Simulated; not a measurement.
# Mo (Im-3m) as a conductor: channels at the Fermi level, part 2 of 2

Is Mo (Im-3m) a good ballistic conductor?

unnamed code; plane-wave DFT, r2SCAN, PAW files; ballistic transport by layer matching (Landauer), zero bias.

So far, lead conductance per cell (G₀): step 3 (current along the normal of (100)) 1.56.

**6. Current along the normal of (211)**

The cell is set up so that its first two vectors span the (211) plane. A perfect crystal passes every channel, so the count of right-moving states at the Fermi level is the result.

System of this step: Mo. The structure is cubic, space group Im-3m (No. 229). Conventional cell: a = 3.147 Å, b = 3.147 Å, c = 3.147 Å, α = 90.00°, β = 90.00°, γ = 90.00°. Nearest to Mo lie 8 Mo at 2.73 Å. built on the (2 1 1) plane.

File input.yaml:

```yaml
crystal:
  lattice:
    - [2.7252347214, 0.0, 0.0]
    - [0.0, 4.4502896645, 0.0]
    - [0.0, 0.0, 7.7081278073]
  atoms:
    - { symbol: Mo, position: [0.0, 0.0, 0.0] }
    - { symbol: Mo, position: [0.3333333333, 0.5, 0.1666666667] }
    - { symbol: Mo, position: [0.6666666667, 0.0, 0.3333333333] }
    - { symbol: Mo, position: [0.0, 0.5, 0.5] }
    - { symbol: Mo, position: [0.3333333333, 0.0, 0.6666666667] }
    - { symbol: Mo, position: [0.6666666667, 0.5, 0.8333333333] }
hamiltonian:
  xc: r2scan
scf:
  occupations: { method: fermi_dirac, width: 0.05 }
kpoints:
  mp_grid: { grid: [14, 9, 5] }
output:
  transmission:
    leads: [[0, 0]]
    kmesh: [30, 18]
    e_range: [-0.27, 0.27]
    de: 0.036
```

On the command line:

```bash
> dft run input.yaml --threads 2 --pin off --max-ram 4096MiB --backend cpu --events-out ev --progress --plain --runs-dir out
```

The job ended after 7.2 min (2 threads of AMD EPYC 9R45, shared host; peak memory 1.1 GiB).

This step gave:

- free energy: -29805.5866 eV
- energy at zero smearing: -29805.5724 eV
- Fermi energy: 21.17 eV
- cell area: 12.13 Å²
- ballistic conductance of the lead: 1.21e15 S/m²
- estimated errors of the lead's conductance: 0, 4.8, 0.4 % (band edges, k-mesh, distance from neutral)
- lead conductance per cell: 1.900 G₀

Per spin. Table of open channels, zone mean, lead by energy, zero at the Fermi level:

```tsv
energy (eV)	open channels, zone mean, lead
-0.270	1.84
-0.234	1.84
-0.198	1.8
-0.162	1.79
-0.126	1.79
-0.090	1.86
-0.054	1.86
-0.018	1.89
0.018	1.92
0.054	1.94
0.090	1.94
0.126	1.98
0.162	1.99
0.198	2.10
0.234	2.29
0.270	2.33
```

Open channels over k1 and k2. At -0.0180 eV from the Fermi level (the log's summary may quote the solved energy on the other side of it).

Ten even steps from '_' (1.00) to '@' (4.00):
```
--------**--------------@@----------@@--------------**------
********----**------******----------******------**----******
******--__----__--**----**--******--**----**--__----__--****
**--________--____------__----__----__------____--________--
________________--**--______------______--**--______________
____________--____----____----------____----____--__________
--------__----____--------------------------____----__------
--------------____------**----------**------____------------
--------**----____------**----------**------____----**------
--------------____------**----------**------____------------
--------__----____--------------------------____----__------
____________--____----____----------____----____--__________
________________--**--______------______--**--______________
**--________--____------__----__----__------____--________--
******--__----__--**----**--******--**----**--__----__--****
********----**------******----------******------**----******
--------**--------------@@----------@@--------------**------
------------------------@@----------@@----------------------
```
Columns: k1 (b1) from -0.5 to 0.467; rows upwards: k2 (b2) from -0.5 to 0.444.

K parallel (0, 0); listed up to 1.5 Å⁻¹. The Im kz of the slowest decaying states by energy, zero at the Fermi level:

```tsv
energy (eV)	decay 1 (Å⁻¹)	decay 2 (Å⁻¹)	decay 3 (Å⁻¹)	decay 4 (Å⁻¹)
-0.270	0.391	0.479	0.554	0.627
-0.234	0.394	0.477	0.547	0.627
-0.198	0.396	0.475	0.540	0.626
-0.162	0.399	0.473	0.532	0.625
-0.126	0.402	0.470	0.524	0.624
-0.090	0.404	0.468	0.517	0.622
-0.054	0.407	0.465	0.508	0.621
-0.018	0.409	0.463	0.500	0.620
0.018	0.411	0.460	0.492	0.618
0.054	0.413	0.457	0.483	0.617
0.090	0.416	0.454	0.474	0.615
0.126	0.418	0.451	0.464	0.613
0.162	0.420	0.448	0.455	0.611
0.198	0.422	0.445	0.445	0.609
0.234	0.423	0.434	0.442	0.607
0.270	0.423	0.425	0.439	0.604
```

The ballistic conductance of the lead is 1.2e15 S/m², 2.0 % under the 1.2e15 S/m² of the last finished run, within the error estimates, leads' steps apart, of 4 and 4.8 %.

**7. Figures of merit**

This step: plane-wave DFT, r2SCAN, PAW files; ballistic transport by layer matching (Landauer), zero bias; Drude sums at 300 K from the states by energy.

Numbers from this step:

- neutral level: 0.01144 eV from the run's Fermi level
- DOS at the Fermi level: 0.5420 states/eV a cell
- DOS at the Fermi level per atom: 0.5420 states/eV an atom
- plasma energies: 8.716, 8.716, 8.716 eV
- r.m.s. Fermi speed: 914131 m/s
- resistivity × relaxation time, principal values: 6.44e-22, 6.44e-22, 6.44e-22 Ω m s
- resistivity × relaxation time: 6.44e-22 Ω m s

Conductivity over relaxation time, 300 K, Cartesian axes of the cell (S/(m s)):

```
1552430000000000065536                  -2273                   2273
                 -2273 1552430000000000065536                   2273
                  2273                   2273 1552430000000000065536
```

The density of states, thermal kernel of 300 K by energy, zero at the neutral level; read off at these points:

```tsv
energy (eV)	density of states, thermal kernel of 300 K (states/eV a cell)
-1.50	1.16
-1.40	0.781
-1.30	0.669
-1.20	0.610
-1.10	0.568
-1.00	0.536
-0.90	0.513
-0.80	0.496
-0.65	0.481
-0.55	0.476
-0.45	0.476
-0.35	0.481
-0.25	0.491
-0.15	0.505
-0.05	0.527
0.00	0.542
0.05	0.561
0.15	0.640
0.25	0.809
0.35	0.845
0.45	0.865
0.55	0.887
0.65	0.911
0.80	0.956
0.90	0.992
1.00	1.04
1.10	1.10
1.20	1.20
1.30	1.25
1.40	1.24
1.50	1.23
```

The squared plasma energy, xx = yy = zz by chemical potential, zero at the neutral level:

chemical potential (eV), squared plasma energy, xx = yy = zz (eV²) and a bar from the least value:
```
    -1.50         96 ###################
    -1.35         90 ##############
    -1.20         86 ##########
    -1.05         83 #######
    -0.95         81 #####
    -0.80         79 ###
    -0.65         77 ##
    -0.50         76 #
    -0.35         75 
    -0.20         75 
    -0.05         76 
     0.00         76 #
     0.05         76 #
     0.20         79 ###
     0.35         86 ##########
     0.50         93 ################
     0.65         99 ######################
     0.80        104 ##########################
     0.95        107 #############################
     1.05        108 ##############################
     1.20        108 ##############################
     1.35        105 ###########################
     1.50        101 ########################
```

The last column is rho x lambda for a spherical Fermi surface alone. Sharvin, by row:

```tsv
run	G per area (S/m²)	0.75 / (G per area) (Ω m²)
hkl100	1.22e15	6.13e-16
hkl110	1.18e15	6.38e-16
hkl111	1.24e15	6.05e-16
hkl211	1.21e15	6.18e-16
```

**8. Results**

| Quantity | Value |
| --- | --- |
| Sharvin conductance along the normal of (100) | 1.2e15 S/m² |
| Sharvin conductance along the normal of (110) | 1.2e15 S/m² |
| Sharvin conductance along the normal of (111) | 1.2e15 S/m² |
| Sharvin conductance along the normal of (211) | 1.2e15 S/m² |
| DOS at the Fermi level per atom | 0.542 states/eV an atom |
| r.m.s. Fermi speed | 9.1e5 m/s |
| resistivity × relaxation time | 6.4e-22 Ω m s |

What this shows: Mo (Im-3m) conducts ballistically at 1.2 to 1.2×10¹⁵ S/m², near copper's free-electron value, G0 k_F²/4π = 1.14×10¹⁵ S/m² for k_F = 1.36 Å⁻¹. The mean over these directions is 1.2×10¹⁵ S/m²; for a spherical Fermi surface 3/(4 G/A) would give ρλ = 6.2×10⁻¹⁶ Ω m², and narrow wires want a small ρλ. The best direction conducts 5.4 % more than the worst; with an error estimate of up to 5.8 % on each value, that isn't resolved. This Fermi surface has several sheets, so the spherical formula is a guide alone. With the measured resistivity, 5.52 µΩ cm at 300 K (CRC Handbook of Chemistry and Physics, 84th ed., 2003, Electrical Resistivity of Pure Metals), ρτ gives a relaxation time of 12 fs and a mean free path near 11 nm. A ballistic conductance counts channels; it says nothing of how often electrons scatter. 1 further run is left out: refused by the program, or repeats without effect or without named leads.

[Logs are printed without paths, hosts, clocks, repeated set-up lines and the standing remarks that a program may print on its own settings, such as how far it seeks lower states.]

[Hosts, paths, dates, database ids (printed as entryN), source tags and the programs' standing remarks are cut or masked in the printed files.]
